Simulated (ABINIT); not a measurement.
# CaF2 (Fluorite): G0W0 with ABINIT, start to end, part 3 of 3

Aim: the G0W0 gap of CaF2 (Fluorite) on PBE, step by step.

ABINIT 10.8.3; PBE and many-body steps on it, plane waves. Known limits of the many-body steps: not at the basis limit.

So far. Step 4 (Empty states on the mesh, 6×6×6 mesh, 98 bands): On this mesh the gap is 7.332 eV. Step 5 (Screening, 6×6×6 mesh, 90 bands, screening to 149.7 eV): Local fields lower ε∞ by 8 %.

## Step 6: Self-energy, 6×6×6 mesh, 90 bands, screening to 149.7 eV

The self-energy is evaluated for the states that the input lists, and the levels follow from it, in one-shot runs by the linearised quasiparticle equation.

This step: G0W0 on PBE, plane waves, norm-conserving pseudopotentials.

File run.abi:

```
acell 3*1.0 Angstrom
rprim 
  0.000000000000 2.731000000000 2.731000000000
  2.731000000000 0.000000000000 2.731000000000
  2.731000000000 2.731000000000 -0.000000000000
ntypat 2
znucl 20 9
natom 3
typat 1 2 2
xred 
  0.000000000000 0.000000000000 0.000000000000
  0.250000000000 0.250000000000 0.250000000000
  0.750000000000 0.750000000000 0.750000000000
pp_dirpath "pseudos"
pseudos "Ca.upf, F.upf"
ecut 36
ngkpt 6 6 6
nshiftk 1
shiftk 0 0 0
kptopt 1
chksymbreak 0
istwfk *1
occopt 1
irdwfk 1
optdriver 4
nband 90
gwcalctyp 0
ecutsigx 36
symsigma 1
nkptgw 2
kptgw 
  0.5000000000 0.5000000000 0.0000000000
  0.0000000000 0.0000000000 0.0000000000
bdgw 
  10 14
  10 15
ecuteps 5.5
irdscr 1
ppmodel 1
indata_prefix "in"
outdata_prefix "out"
tmpdata_prefix "tmp"
```

Command:

```
$ OMP_NUM_THREADS=1 mpirun -n 4 abinit run.abi > log
```

Numbers of over 12 decimals in the logs are rounded to 6 here.

What it wrote:

```text
.Version 10.8.3 of ABINIT. v10.8.2 released Aug 2026.

 Symmetries : space group Fm -3 m (#225); Bravais cF (face-center cubic)
[... echo of the input left out ...]
== DATASET  1 ==================================================================
-   mpi_nproc: 4, omp_nthreads: 1 (-1 if OMP is not activated)

--- !DatasetInfo
iteration_state: {dtset: 1, }
dimensions: {natom: 3, nkpt: 16, mband: 90, nsppol: 1, nspinor: 1, nspden: 1, mpw: 2874, }
cutoff_energies: {ecut:  36.0, pawecutdg:  -1.0, }
electrons: {nelect:   2.40000000E+01, charge:   0.00000000E+00, occopt:   1.00000000E+00, tsmear:   1.00000000E-02, }

 SIGMA: Calculation of the GW corrections

 Based on a program developped by R.W. Godby, V. Olevano, G. Onida, and L. Reining.
 Incorporated in ABINIT by V. Olevano, G.-M. Rignanese, and M. Torrent.
.Using double precision arithmetic ; gwpc =  8

[... cell and pseudopotentials left out ...]
--------------------------------------------------------------------------------

 ==== K-mesh for the wavefunctions ====
 Number of points in the irreducible wedge :    16
[... list of points left out ...]
 Together with 48 symmetry operations and time-reversal symmetry
 yields   216 points in the full Brillouin Zone.

 ==== Q-mesh for screening function ====
 Number of points in the irreducible wedge :    16
[... list of points left out ...]
 Together with 48 symmetry operations and time-reversal symmetry
 yields   216 points in the full Brillouin Zone.

 vcoul_init : cutoff-mode = AUXILIARY_FUNCTION
 q-points for optical limit:   1
     1)      0.000010    0.000020    0.000030
 setmesh: FFT mesh size selected  =    40x   40x   40
          total number of points  =        64000

 Number of electrons calculated from density =   24.0000; Expected =   24.0000
 average of density, n =  0.087301
 r_s =    1.3984
 omega_plasma =   28.5013 [eV]

 === KS Band Gaps ===
  >>>> For spin  1
   Minimum direct gap =   7.5850 [eV], located at k-point      :   0.0000  0.0000  0.0000
   Fundamental gap    =   7.3322 [eV], Top of valence bands at :   0.5000  0.5000  0.0000
                                       Bottom of conduction at :   0.0000  0.0000  0.0000
 SIGMA fundamental parameters:
 PLASMON POLE MODEL  1
 number of plane-waves for SigmaX                 2741
 number of plane-waves for SigmaC and W            169
 number of plane-waves for wavefunctions          2741
 number of bands                                    90
 number of independent spin polarizations            1
 number of spinorial components                      1
 number of k-points in IBZ                          16
 number of q-points in IBZ                          16
 number of symmetry operations                      48
 number of k-points in BZ                          216
 number of q-points in BZ                          216
 number of frequencies for dSigma/dE                 9
 frequency step for dSigma/dE [eV]                0.25
 number of omega for Sigma on real axis              0
 max omega for Sigma on real axis  [eV]           0.00
 zcut for avoiding poles [eV]                     0.10

 EPSILON^-1 parameters (SCR file):
 dimension of the eps^-1 matrix on file            169
 dimension of the eps^-1 matrix used               169
 number of plane-waves for wavefunctions          2741
 number of bands                                    90
 number of q-points in IBZ                          16
 number of frequencies                               2
 number of real frequencies                          1
 number of imag frequencies                          1

 matrix elements of self-energy operator (all in [eV])

 Perturbative Calculation

--- !SelfEnergy_ee
iteration_state: {dtset: 1, }
kpoint     : [   0.500,    0.500,    0.000, ]
spin       : 1
KS_gap     :    8.145
QP_gap     :   12.541
Delta_QP_KS:    4.396
data: !SigmaeeData |
     Band     E0 <VxcDFT>   SigX SigC(E0)      Z dSigC/dE  Sig(E)    E-E0       E
       10   0.851 -22.573 -30.137   5.068   0.817  -0.224 -24.613  -2.040  -1.189
       11   0.851 -22.573 -30.137   5.068   0.817  -0.224 -24.613  -2.040  -1.189
       12   1.210 -23.182 -30.767   5.155   0.816  -0.225 -25.166  -1.984  -0.775
       13   9.354 -13.312  -7.386  -3.178   0.878  -0.139 -10.900   2.412  11.766
       14  10.751 -15.901  -8.408  -3.732   0.874  -0.144 -12.614   3.287  14.038

--- !SelfEnergy_ee
iteration_state: {dtset: 1, }
kpoint     : [   0.000,    0.000,    0.000, ]
spin       : 1
KS_gap     :    7.585
QP_gap     :   10.581
Delta_QP_KS:    2.996
data: !SigmaeeData |
     Band     E0 <VxcDFT>   SigX SigC(E0)      Z dSigC/dE  Sig(E)    E-E0       E
       10   0.957 -22.744 -30.353   5.096   0.817  -0.224 -24.797  -2.053  -1.096
       11   0.957 -22.744 -30.353   5.096   0.817  -0.224 -24.797  -2.053  -1.096
       12   0.957 -22.744 -30.353   5.096   0.817  -0.224 -24.797  -2.053  -1.096
       13   8.542  -9.286  -5.120  -3.108   0.891  -0.122  -8.343   0.943   9.485
       14  10.399 -14.763  -7.265  -3.792   0.876  -0.142 -11.517   3.246  13.645
       15  10.399 -14.763  -7.265  -3.792   0.876  -0.142 -11.517   3.246  13.645

== END DATASET(S) ==============================================================
================================================================================

 -outvars: echo values of variables after computation  --------
           etotal      0.0000000000E+00
            nband          90
             nkpt          16
          spgroup         225
 [... the other variables as echoed above ...]

 Calculation completed.
```

The job ended after 9.7 s (4 MPI ranks of Arm Neoverse V2, shared host; peak memory 1 GiB).

Numbers from this step:

```
G0W0 gap on the points computed              : 10.26 eV
starting gap on the mesh                     : 7.332 eV
k of the valence top                         : 0.5, 0.5, 0
k of the conduction bottom                   : 0, 0, 0
Z at the valence top                         : 0.816
Z at the conduction bottom                   : 0.891
least direct G0W0 gap on the computed points : 10.58 eV
```

The gap on the mesh goes from 7.33 eV to 10.26 eV, a correction of +2.93 eV.

Limits: finite bands, cutoff and mesh. v1 is the top filled band, c1 the lowest empty one. Levels before and after the correction, in eV, zero at the valence-band top of each column:

```
           conduction bottom  valence top
Kohn-Sham               7.33         0.00
     G0W0              10.26         0.00
```

|  | level | energy (eV) |
| --- | --- | --- |
| Kohn-Sham | (0.5 0.5 0) v3-v2 | -0.358 |
| Kohn-Sham | (0.5 0.5 0) v1 | 0.000 |
| Kohn-Sham | (0.5 0.5 0) c1 | 8.145 |
| Kohn-Sham | (0.5 0.5 0) c2 | 9.541 |
| Kohn-Sham | Γ v3-v1 | -0.253 |
| Kohn-Sham | Γ c1 | 7.332 |
| Kohn-Sham | Γ c2-c3 | 9.190 |
| G0W0 | (0.5 0.5 0) v3-v2 | -0.414 |
| G0W0 | (0.5 0.5 0) v1 | 0.000 |
| G0W0 | (0.5 0.5 0) c1 | 12.541 |
| G0W0 | (0.5 0.5 0) c2 | 14.813 |
| G0W0 | Γ v3-v1 | -0.321 |
| G0W0 | Γ c1 | 10.260 |
| G0W0 | Γ c2-c3 | 14.420 |

## Step 7: Where the time went

Times are wall times on 4 MPI ranks of Arm Neoverse V2, shared host, good to a factor of about two.

```csv
step,time,share,memory (GiB)
ground state,7.7 s,4 %,0.29
bands along the symmetry lines,11 s,6 %,0.28
empty states on the mesh,61 s,33 %,2.0
screening,96 s,52 %,1.1
self-energy,9.7 s,5 %,1.0
```

## Step 8: Results

| Item | Value |
| --- | --- |
| PBE gap | 7.33 eV, indirect |
| G0W0 gap on the mesh | 10.26 eV |
| GW settings | 6×6×6 mesh, 90 bands, screening to 149.7 eV, Godby-Needs plasmon pole |
| known limits | not at the basis limit |

G0W0 moves the gap on the mesh from 7.33 eV to 10.26 eV (+2.93 eV), with Z of 0.82 and 0.89 at the edges. Local fields lower the RPA ε∞ on this mesh from 2.36 to 2.18. Only 2 of the mesh's irreducible points were corrected, so a valley elsewhere could overtake. The dearest step here is «screening». Bands and cutoff are finite, so the gap is not at the basis limit. The miss can reach some tenths of an eV and take either sign; the mesh is an error of its own. In the G0W0 run levels were corrected at 2 k points alone, so a gap called «on the mesh» is the least over those, and an edge elsewhere would be missed.

[Paths, hosts, dates, memory and timing lines, banners, echoed tables and standing remarks are left out of the program output.]

[Logs are printed without paths, hosts, clocks, repeated set-up lines and the standing remarks that a program may print on its own settings, such as how far it seeks lower states.]

[Runs of the session that timed out or met a known fault of the program may be left out.]

[Hosts, paths, dates, database ids (printed as entryN), source tags and the programs' standing remarks are cut or masked in the printed files.]

[G0W0 gaps are taken among the corrected bands and points alone; a level outside them can change the order at an edge.]

[Where the unnamed code stands beside ABINIT at settings called matched, ABINIT's density can come from a denser mesh and the files from another edition; pairs whose starting gaps differed by over 0.03 eV were left out, so agreement reads better than it is.]
